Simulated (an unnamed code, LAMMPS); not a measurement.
**What do other settings change for liquid K2CO3 at 1100 K (192 atoms)?**

Density of this cell: 1.93 g/cm³. The cell holds 192 atoms: 32 C, 96 O and 64 K. Cell: a = 15.617 Å, b = 15.617 Å, c = 15.617 Å, α = 90.0°, β = 90.0°, γ = 90.0°. 64 K+, 32 CO3 2- placed at random, at 1.93 g/cm³; overlaps pushed apart, then 10 ps at 1500 K with harmonic planar carbonate ions with charges +1 on C and -1 on O; Joung-Cheatham ions (J. Phys. Chem. B 112, 9020 (2008)); charges of ions scaled by 0.8. Snapshot after 20 ps at 1100 K and fixed volume. The starting density is a measured one.

Geometry: as built.

Reference run: Kohn-Sham DFT, PBE, PAW (set soft_2), plane waves (unnamed code), cutoff 420 eV, Γ point, fixed occupations.

| Property | Result |
| --- | --- |
| r.m.s. force component | 2.318 eV/Å |
| pressure | 4.014 GPa |
| gap (highest filled to lowest empty level) | 1.448 eV |
| SCF cycles | 11 |
| time | 6.3 s on 1 × NVIDIA H100 80GB HBM3 with 6 threads of AMD EPYC 7R13 (Zen 3), shared host |

**Question.** The same geometry is run again with each of these changes. How far do the results move, and how long does each run take?
- functional HSE06
- functional r2SCAN (500 eV)
- functional LDA
- functional HSE06, support functions
- functional PBE0
- functional PBEsol
- functional B3LYP

Differences are against the plane-wave reference (Kohn-Sham DFT, PBE, PAW (set soft_2), plane waves), whose r.m.s. force component is 2.32 eV/Å. Times are for 1 × NVIDIA H100 80GB HBM3 with 6 threads of AMD EPYC 7R13 (Zen 3), shared host. The reference's time includes grids, which some other runs skip.

| run | Δ force, r.m.s. (meV/Å) | share of r.m.s. force (%) | Δ pressure (GPa) | Δ gap (eV) | cycles | time | host memory (GiB) | planned on the GPU (GiB) |
| --- | --- | --- | --- | --- | --- | --- | --- | --- |
| reference | - | - | - | - | 11 | 6.3 s | 1.5 | 9.6 |
| functional HSE06 | 426 | 18.4 | -2.13 | 1.52 | 19 | 3.9 min | 14 | 13 |
| functional r2SCAN (500 eV) | 234 | 10.1 | -1.92 | 0.507 | 11 | 9.5 s | 2.0 | 12 |
| functional LDA | 327 | 14.1 | -4.07 | -0.174 | 11 | 5.6 s | 1.5 | 9.6 |
| functional HSE06, support functions | 431 | 18.6 | -2.15 | 1.52 | 19 | 44 s | 3.8 | 20 |
| functional PBE0 | 428 | 18.5 | -2.16 | 2.29 | 21 | 4.1 min | 14 | 13 |
| functional PBEsol | 120 | 5.16 | -1.59 | 0.0239 | 11 | 6.3 s | 1.5 | 9.6 |
| functional B3LYP | 325 | 14.0 | -1.24 | 1.82 | 21 | 4.1 min | 14 | 13 |

Among the changes of functional, dispersion, potentials or spin set against this reference that can be judged, functional PBE0 moves the forces most, by 428 meV/Å r.m.s. (18 %). Left aside, for changing more than the model or being in doubt: functional HSE06, support functions (431 meV/Å). The gap changes by +1.52 eV with HSE06. 

[Hosts, paths, dates, database ids (printed as entryN), source tags and the programs' standing remarks are cut or masked in the printed files.]
